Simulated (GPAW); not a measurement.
# Near-edge structure at the Zr L₃ edge of Li2ZrO3 (C2/c), part 2 of 3

Aim: the near-edge shape at the Zr L₃ edge of Li2ZrO3 (C2/c), and what the core hole does to it.

GPAW 26.7.0; X-ray absorption from dipole matrix elements to empty bands, plane-wave PAW LDA.

So far. Step 2 (Ground state of the crystal): The mesh shows a gap of 3.48 eV, so the hole is first treated in a charged cell, without the excited electron. Step 3 (Spectrum without a core hole, Zr atom 1): Main maxima below 30 eV (height): 2.0 eV (3.03), 4.8 eV (2.06) and 25.4 eV (0.55). At an L edge the dipole rule selects empty d (and weakly s) states on the absorber, and the strong line at the onset measures the empty part of its d band.

## Step 4: Cell without a hole, the energy reference

Level of this step: plane-wave PAW DFT, LDA, self-consistent field (GPAW).

The photon energy needs a difference of total energies, so the cell and mesh of the coming hole run are first run without a hole.

scf.py

```python
import numpy as np
from ase import Atoms
from ase.parallel import parprint, paropen
from gpaw import GPAW, PW, FermiDirac, Mixer, MixerDif, setup_paths
from gpaw.test import gen
setup_paths.insert(0, '.')
gen('Zr', name='nch2p', xcname='LDA', corehole=(2, 1, 0), write_xml=True)
from gpaw.mpi import world
world.barrier()

atoms = Atoms('Zr2O6Li4',
    cell=[[2.70445, -4.51545, 0],
     [2.70445, 4.51545, 0],
     [-2.07182656, 0, 5.00232566]],
    scaled_positions=[[0.0919, 0.9081, 0.75],
     [0.9081, 0.0919, 0.25],
     [0.8394, 0.6762, 0.9779],
     [0.3238, 0.1606, 0.5221],
     [0.1606, 0.3238, 0.0221],
     [0.6762, 0.8394, 0.4779],
     [0.5, 0, 0],
     [0, 0.5, 0.5],
     [0.4195, 0.5805, 0.75],
     [0.5805, 0.4195, 0.25],
     [0.733, 0.267, 0.75],
     [0.267, 0.733, 0.25]],
    pbc=True)
atoms.calc = calc = GPAW(legacy_gpaw=True, mode=PW(500, force_complex_dtype=True), xc='LDA', setups={0: 'nch2p'},
    kpts={'size': (4, 4, 4), 'gamma': True}, occupations=FermiDirac(0.02),
    charge=0, mixer=Mixer(0.1, 5, 50), maxiter=150,
    convergence={'density': 0.0001, 'eigenstates': 1e-6}, txt='scf.txt')
energy = atoms.get_potential_energy() + calc.get_reference_energy()
ef = calc.get_fermi_level()
out = dict(energy=energy, fermi=ef, forces=atoms.get_forces().tolist())
parprint(f'all-electron energy {energy:.4f} eV, Fermi level {ef:.4f} eV')
ev = np.array([[calc.get_eigenvalues(k, s) for k in range(len(calc.get_ibz_k_points()))] for s in range(calc.get_number_of_spins())])
out['homo'], out['lumo'], out['counts'] = ev[ev < ef].max(), ev[ev > ef].min(), sorted(set((ev < ef).sum((0, 2)).tolist()))
out['filled'] = (ev[:, 0] < ef).sum(1).tolist()
import json
with paropen('out.json', 'w') as f:
    json.dump(out, f)
```

Command:

```
$ OMP_NUM_THREADS=1 mpirun -n 4 gpaw python scf.py
```

Numbers of over 12 decimals in the logs are rounded to 6 here.

Log:

```text
Input parameters:
  convergence: {density: 0.0001,
                eigenstates: 1e-06}
  kpts: {gamma: True,
         size: (4, 4, 4)}
  maxiter: 150
  mixer: {backend: pulay,
          beta: 0.1,
          method: separate,
          nmaxold: 5,
          weight: 50}
  mode: {ecut: 500.0,
         force_complex_dtype: True,
         name: pw}
  occupations: {fixmagmom: False,
                name: fermi-dirac,
[...]
5s(2) :    -0.168580     0.971584
4p(6) :    -1.194731     0.435762
5p(0) :    -0.056877     0.975807
4d(2) :    -0.137296     0.813898
*d    :     0.862704
--------------------------------

Diagonalizing with gridspacing h=0.050

state   all-electron     PAW
-------------------------------
4s:      -2.002506    -2.003001
4p:      -1.194731    -1.195441
4d:      -0.137296    -0.137746
*f:                    0.063130
-------------------------------
all-electron energy -208630.5767 eV, Fermi level 4.9697 eV
[key lines of the parts left out:]
Converged after 14 iterations.
Dipole moment: (-0.000001, 0.000006, 0.000003) |e|*Ang
Free energy:    -91.567752
Fermi level: 4.96972
```

Elapsed: 27 s, on 4 MPI ranks of Intel Xeon 6975P-C (Granite Rapids), shared host; peak memory 0.27 GiB; 1.8 min of CPU time.

Reference energy: -208630.577 eV with the cores included.

## Step 5: Spectrum with FCH, Zr atom 1

The holes are 5.3 Å apart. In GPAW the data set carries the hole's charge, so charge=0 means a charged cell and charge=-1 a neutral one. The excited electron is left out and a uniform background balances the charge. After the field has converged, empty bands are computed with the density fixed and the dipole matrix elements are summed.

xas.py

```python
import numpy as np
from ase import Atoms
from ase.parallel import parprint, paropen
from gpaw import GPAW, PW, FermiDirac, Mixer, MixerDif, setup_paths
from gpaw.test import gen
setup_paths.insert(0, '.')
gen('Zr', name='fch2p', xcname='LDA', corehole=(2, 1, 1), write_xml=True)
from gpaw.mpi import world
world.barrier()

atoms = Atoms('Zr2O6Li4',
    cell=[[2.70445, -4.51545, 0],
     [2.70445, 4.51545, 0],
     [-2.07182656, 0, 5.00232566]],
    scaled_positions=[[0.0919, 0.9081, 0.75],
     [0.9081, 0.0919, 0.25],
     [0.8394, 0.6762, 0.9779],
     [0.3238, 0.1606, 0.5221],
     [0.1606, 0.3238, 0.0221],
     [0.6762, 0.8394, 0.4779],
     [0.5, 0, 0],
     [0, 0.5, 0.5],
     [0.4195, 0.5805, 0.75],
     [0.5805, 0.4195, 0.25],
     [0.733, 0.267, 0.75],
     [0.267, 0.733, 0.25]],
    pbc=True)
atoms.calc = calc = GPAW(legacy_gpaw=True, mode=PW(500, force_complex_dtype=True), xc='LDA', setups={0: 'fch2p'},
    kpts={'size': (4, 4, 4), 'gamma': True}, occupations=FermiDirac(0.02),
    charge=0, mixer=Mixer(0.1, 5, 50), maxiter=150,
    convergence={'density': 0.0001, 'eigenstates': 1e-6}, txt='scf.txt')
energy = atoms.get_potential_energy() + calc.get_reference_energy()
ef = calc.get_fermi_level()
out = dict(energy=energy, fermi=ef, forces=atoms.get_forces().tolist())
parprint(f'all-electron energy {energy:.4f} eV, Fermi level {ef:.4f} eV')
ev = np.array([[calc.get_eigenvalues(k, s) for k in range(len(calc.get_ibz_k_points()))] for s in range(calc.get_number_of_spins())])
out['homo'], out['lumo'], out['counts'] = ev[ev < ef].max(), ev[ev > ef].min(), sorted(set((ev < ef).sum((0, 2)).tolist()))
out['filled'] = (ev[:, 0] < ef).sum(1).tolist()

from ase.units import Ha
from gpaw.xas import dipole_matrix_elements
nb = int(calc.get_number_of_electrons() / 2) + 86
top, nb = nb, nb + 8 + nb // 12
nscf = calc.fixed_density(kpts={'size': (4, 4, 4), 'gamma': True}, nbands=nb,
    convergence={'bands': top, 'eigenstates': 5e-3}, maxiter=60, txt='nscf.txt')
cell = atoms.cell.array
ops = [cell.T @ U.T @ np.linalg.inv(cell.T) for U in nscf.wfs.kd.symmetry.op_scc]
filled = [32]  # bands filled in the ground state, by spin
E = np.arange(-6, 34, 0.1)
fwhm = np.interp(E, [4, 25], [1.57, 3.5])
Y, X, zero, highest = 0, 0, 1e9, 1e9
for spin in range(nscf.get_number_of_spins()):
    wfs = nscf.wfs
    mine = wfs.bd.get_slice()  # this rank's bands
    A = dipole_matrix_elements(wfs.setups[0])
    eps = np.zeros((wfs.kd.nibzkpts, nb))
    d = np.zeros((3, A.shape[1], wfs.kd.nibzkpts, nb), complex)
    for kpt in wfs.kpt_u:
        if kpt.s == spin and 0 in kpt.P_ani:
            eps[kpt.k, mine] = kpt.eps_n * Ha
            d[:, :, kpt.k, mine] = (kpt.weight * wfs.nspins / 2) ** 0.5 * np.inner(A, kpt.P_ani[0])
    world.sum(eps)
    world.sum(d)
    T = np.einsum('amkn,bmkn->abkn', d, d.conj()).real
    T = sum(np.einsum('ai,ijkn,bj->abkn', R, T, R) for R in ops) / len(ops)
    empty = np.ones_like(eps, bool) & (np.arange(nb) >= filled[spin])
    zero, highest = min(zero, eps[empty].min()), min(highest, eps[:, top - 1].min())
    lines = [(eps, T, empty)] if spin == 0 else lines + [(eps, T, empty)]
for eps, T, empty in lines:
    f = np.einsum('aakn->akn', T).reshape(3, -1)
    x = eps.ravel() - zero
    w = np.interp(x, E, fwhm) / 2.35482
    g = np.exp(-0.5 * ((E[:, None] - x) / w) ** 2) / (w * (2 * np.pi) ** 0.5)
    Y = Y + (f * empty.ravel()) @ g.T
    X = X + (f * ~empty.ravel()) @ g.T
out.update(E=E.round(2).tolist(), xas=Y.tolist(), xes=X.tolist(), zero=zero, valid=highest - zero, nk=len(eps), nb=nb)
for i in range(0, len(E), 10):
    parprint(f'{E[i]:7.2f}', *(f'{v:10.3e}' for v in Y[:, i]))
import json
with paropen('out.json', 'w') as f:
    json.dump(out, f)
```

Command:

```
$ OMP_NUM_THREADS=1 mpirun -n 4 gpaw python xas.py
```

Log:

```text
Input parameters:
  convergence: {density: 0.0001,
                eigenstates: 1e-06}
  kpts: {gamma: True,
         size: (4, 4, 4)}
  maxiter: 150
  mixer: {backend: pulay,
          beta: 0.1,
          method: separate,
          nmaxold: 5,
          weight: 50}
  mode: {ecut: 500.0,
         force_complex_dtype: True,
         name: pw}
  occupations: {fixmagmom: False,
                name: fermi-dirac,
                width: 0.02}
  setups: {0: fch2p}

Initialize ...

[... PAW data sets ...]

Reference energy: -206287.649657  # eV

Spin-paired calculation

[... convergence settings ...]
Symmetries present (total): 1
  [... symmetry matrices ...]

64 k-points: 4 x 4 x 4 Monkhorst-Pack grid + [1/8,1/8,1/8]
36 k-points in the irreducible part of the Brillouin zone
       k-points in crystal coordinates                weights
   0:     0.00000000    0.00000000    0.00000000          1/64
   1:     0.00000000    0.00000000    0.25000000          2/64
   2:     0.00000000    0.00000000    0.50000000          1/64
   3:     0.00000000    0.25000000   -0.25000000          2/64
   4:     0.00000000    0.25000000    0.00000000          2/64
   5:     0.00000000    0.25000000    0.25000000          2/64
   6:     0.00000000    0.25000000    0.50000000          2/64
   7:     0.00000000    0.50000000    0.00000000          1/64
   8:     0.00000000    0.50000000    0.25000000          2/64
   9:     0.00000000    0.50000000    0.50000000          1/64
          ...
  35:     0.50000000    0.50000000    0.50000000          1/64

Wave functions: Plane wave expansion
  Cutoff energy: 500.000 eV
  Number of coefficients (min, max): 3088, 3121
  Pulay-stress correction: 0.000000 eV/Ang^3 (de/decut=0.000000)
  Using FFTW library
  Wavefunction extrapolation:
    Improved wavefunction reuse through dual PAW basis

Occupation numbers: Fermi-Dirac:
  width: 0.0200  # eV

Eigensolver
   Davidson(niter=2)

Densities:
  Coarse grid: 28*28*28 grid
  Fine grid: 56*56*56 grid
  Total Charge: 1.000000

Density mixing:
  Method: separate
  Backend: pulay
  Linear mixing parameter: 0.1
  old densities: 5
  Width of damping distribution: 1.1
  Damping of long wavelength oscillations: 50

[... Hamiltonian set-up ...]
Number of atoms: 12
Number of atomic orbitals: 66
Number of bands in calculation: 43
Number of valence electrons: 64
Bands to converge: occupied

... initialized

Initializing position-dependent things.

Density initialized from atomic densities
Creating initial wave functions:
  43 bands from LCAO basis set

              Zr
              O
            Li
           O
         OLi    LO

            O Li

           OZr

Atomic positions and initial magnetic moments

Positions:
   0 Zr     1.150580    3.685510    3.751744    ( 0.0000,  0.0000,  0.0000)
   1 Zr     2.186493   -3.685510    1.250581    ( 0.0000,  0.0000,  0.0000)
   2 O      2.072825   -0.736921    4.891774    ( 0.0000,  0.0000,  0.0000)
   3 O      0.228335   -0.736921    2.611714    ( 0.0000,  0.0000,  0.0000)
   4 O      1.264248    0.736921    0.110551    ( 0.0000,  0.0000,  0.0000)
   5 O      3.108739    0.736921    2.390611    ( 0.0000,  0.0000,  0.0000)
   6 O      1.352225   -2.257725    0.000000    ( 0.0000,  0.0000,  0.0000)
   7 O      0.316312    2.257725    2.501163    ( 0.0000,  0.0000,  0.0000)
   8 Li     1.150580    0.726987    3.751744    ( 0.0000,  0.0000,  0.0000)
   9 Li     2.186493   -0.726987    1.250581    ( 0.0000,  0.0000,  0.0000)
  10 Li     1.150580   -2.104200    3.751744    ( 0.0000,  0.0000,  0.0000)
  11 Li     2.186493    2.104200    1.250581    ( 0.0000,  0.0000,  0.0000)

Unit cell:
           periodic     x           y           z      points  spacing
  1. axis:    yes    2.704450   -4.515450    0.000000    28     0.1562
  2. axis:    yes    2.704450    4.515450    0.000000    28     0.1562
  3. axis:    yes   -2.071827    0.000000    5.002326    28     0.1787

  Lengths:   5.263396   5.263396   5.414400
  Angles:  101.339065 101.339065 118.162471

Effective grid spacing dv^(1/3) = 0.1772

iter:   1  -113.512128
iter:   2  -109.972959   -0.76  -0.93
iter:   3  -107.380932   -0.48  -1.05
iter:   4  -107.261424   -1.43  -1.32
iter:   5  -107.243345   -1.43  -1.41
iter:   6  -107.172441   -1.99  -1.70
iter:   7  -107.135647   -2.67  -2.22
iter:   8  -107.136395   -3.16  -2.54
iter:   9  -107.129720c  -3.17  -2.54
iter:  10  -107.129806c  -4.01  -3.26
iter:  11  -107.129683c  -5.16  -3.36
iter:  12  -107.129681c  -5.63  -3.44
iter:  13  -107.129676c  -5.81  -3.57
iter:  14  -107.129669c  -6.26c -3.94
iter:  15  -107.129669c  -7.03c -4.17c

Converged after 15 iterations.

Dipole moment: (0.001434, 0.372533, -0.003463) |e|*Ang

Energy contributions relative to reference atoms: (reference = -206287.649657)

Kinetic:         +5.249159
Potential:      -37.412608
External:        +0.000000
XC:             -75.237484
Entropy (-ST):   -0.000000
Local:           +0.271264
SIC:             +0.000000
--------------------------
Free energy:   -107.129669
Extrapolated:  -107.129669

Showing only first 2 kpts
 Kpt  Band  Eigenvalues  Occupancy
  0    30      3.48615    2.00000
  0    31      3.53297    2.00000
  0    32      6.46094    0.00000
  0    33      6.66879    0.00000

  1    30      3.29796    2.00000
  1    31      3.45483    2.00000
  1    32      6.56805    0.00000
[...]
Fermi level: 4.07628

Gap: 2.232 eV
Transition (v -> c):
  (s=0, k=33, n=31, [0.50, 0.50, 0.00]) -> (s=0, k=33, n=32, [0.50, 0.50, 0.00])
No difference between direct/indirect transitions

Forces in eV/Ang:
  0 Zr    0.00000    0.02630    0.00000
  1 Zr    0.00000   -0.64222    0.00000
  2 O     2.77251    0.82091   -0.60509
  3 O    -2.77251    0.82091    0.60509
  4 O    -1.69525   -1.97106   -1.32754
  5 O     1.69525   -1.97106    1.32754
  6 O    -0.82432    1.42773   -1.24421
  7 O     0.82432    1.42773    1.24421
  8 Li   -0.00000   -0.16257   -0.00000
  9 Li   -0.00000    0.22332    0.00000
 10 Li    0.00000   -0.20659   -0.00000
 11 Li   -0.00000    0.20938    0.00000
Scalar-relativistic atomic LDA calculation for Zr (Zirconium, Z=40)
Core hole in 2p state (2p occupation: 5.0)
750 radial gridpoints.
|------------------------------------------------|
|------------------------------------------------|
[... the atom generator's iteration count ...]

Energy contributions:
-------------------------
Kinetic:    +3608.183840
XC:          -105.876327
Potential:  -7013.161509
-------------------------
Total:      -3510.853996

state      eigenvalue         ekin         rmax
-----------------------------------------------
1s^2.0 :  -659.319864   829.991303        0.024
2s^2.0 :   -94.022295   169.358225        0.136
2p^5.0 :   -84.711298   163.756660        0.109
3s^2.0 :   -16.168244    44.633662        0.403
3p^6.0 :   -13.026087    41.547362        0.394
3d^10.0:    -7.813394    37.134274        0.334
4s^2.0 :    -2.562275    10.019892        1.041
4p^6.0 :    -1.713640     8.160692        1.124
4d^2.0 :    -0.526558     4.297580        1.415
5s^2.0 :    -0.430573     1.604074        2.789
5p^0.0 :    -0.273498     1.088363        3.372
-----------------------------------------------
(units: Bohr and Hartree)

Generating PAW setup
Kinetic energy of the core from tauc = 3590.317645531353
Cutoffs:
rc(s)=2.500
rc(p)=2.520
rc(d)=2.350
rc(vbar)=2.400
rc(comp)=2.370
rc(nct)=2.520

Kinetic energy of the core states: 3527.376594
Charge: 1.0
Core electrons: 27.0
Valence electrons: 12.0
Pseudo-core charge: 0.000503
Shape function alpha=1.780
Pseudo-electron charge 6.353819
state    eigenvalue         norm
--------------------------------
4s(2) :    -2.562275     0.463866
5s(2) :    -0.430573     0.974142
4p(6) :    -1.713640     0.351200
5p(0) :    -0.273498     0.962939
4d(2) :    -0.526558     0.685051
*d    :     0.473442
--------------------------------

Diagonalizing with gridspacing h=0.050

state   all-electron     PAW
-------------------------------
4s:      -2.562275    -2.562766
4p:      -1.713640    -1.714321
4d:      -0.526558    -0.527181
*f:                   -0.033204
-------------------------------
all-electron energy -206394.7793 eV, Fermi level 4.0763 eV
[...]
31.00  9.720e-06  9.391e-06  9.349e-06
  32.00  1.030e-05  9.511e-06  9.705e-06
  33.00  1.052e-05  9.389e-06  9.687e-06
```

It took 68 s on 4 MPI ranks; peak memory 0.4 GiB.

The Zr L₃ spectrum, Zr atom 1, full core hole (charged cell) (energy from the lowest empty level; intensity scaled to a mean of 1 over the first 20 eV; polarised curves are means over the symmetry-equivalent atoms):

| E (eV) | isotropic | ε ∥ x | ε ∥ y | ε ∥ z |
| --- | --- | --- | --- | --- |
| -2.0 | 0.00 | 0.00 | 0.00 | 0.00 |
| -1.0 | 0.23 | 0.22 | 0.26 | 0.21 |
| 0.0 | 2.95 | 2.92 | 3.06 | 2.87 |
| 1.0 | 4.86 | 4.90 | 4.84 | 4.85 |
| 2.0 | 1.21 | 1.13 | 1.24 | 1.25 |
| 3.0 | 2.29 | 1.86 | 2.50 | 2.52 |
| 4.0 | 4.11 | 4.40 | 3.91 | 4.03 |
| 5.0 | 1.24 | 1.54 | 1.03 | 1.16 |
| 6.0 | 0.29 | 0.29 | 0.29 | 0.28 |
| 7.0 | 0.34 | 0.32 | 0.36 | 0.34 |
| 8.0 | 0.30 | 0.30 | 0.30 | 0.31 |
| 9.0 | 0.26 | 0.28 | 0.25 | 0.26 |
| 10.0 | 0.28 | 0.29 | 0.27 | 0.27 |
| 11.0 | 0.37 | 0.38 | 0.38 | 0.36 |
| 12.0 | 0.42 | 0.40 | 0.46 | 0.41 |
| 13.0 | 0.40 | 0.34 | 0.45 | 0.40 |
| 14.0 | 0.35 | 0.29 | 0.38 | 0.38 |
| 15.0 | 0.31 | 0.28 | 0.31 | 0.34 |
| 16.0 | 0.28 | 0.28 | 0.27 | 0.28 |
| 17.0 | 0.26 | 0.28 | 0.25 | 0.26 |
| 18.0 | 0.26 | 0.28 | 0.24 | 0.26 |
| 19.0 | 0.27 | 0.29 | 0.26 | 0.28 |
| 20.0 | 0.30 | 0.31 | 0.29 | 0.31 |
| 21.0 | 0.35 | 0.35 | 0.35 | 0.35 |
| 22.0 | 0.41 | 0.40 | 0.41 | 0.41 |
| 23.0 | 0.46 | 0.45 | 0.46 | 0.45 |
| 24.0 | 0.48 | 0.48 | 0.50 | 0.48 |
| 25.0 | 0.50 | 0.49 | 0.52 | 0.49 |
| 26.0 | 0.50 | 0.49 | 0.52 | 0.50 |
| 27.0 | 0.49 | 0.48 | 0.51 | 0.49 |
| 28.0 | 0.47 | 0.46 | 0.49 | 0.46 |
| 29.0 | 0.45 | 0.44 | 0.46 | 0.44 |
| 30.0 | 0.45 | 0.45 | 0.45 | 0.44 |
| 31.0 | 0.46 | 0.47 | 0.46 | 0.45 |
| 32.0 | 0.48 | 0.50 | 0.46 | 0.47 |

Main maxima below 30 eV (height): 0.8 eV (5.20), 3.8 eV (4.20) and 12.0 eV (0.42). 

(Continued in part 3 of 3.)

[Banner, clock and machine lines of the logs are left out without a mark of their own.]

[Logs are printed without paths, hosts, clocks, repeated set-up lines and the standing remarks that a program may print on its own settings, such as how far it seeks lower states.]

[Hosts, paths, dates, database ids (printed as entryN), source tags and the programs' standing remarks are cut or masked in the printed files.]

[Lists of maxima count a maximum above −3 eV only where it reaches 4 % of the highest in the window and stands out from its surroundings by 2 % of it (1.5 % where it reaches 55 %); shoulders and weaker maxima are passed over, and of the rest the first, up to two pre-edge ones and the few strongest are named.]
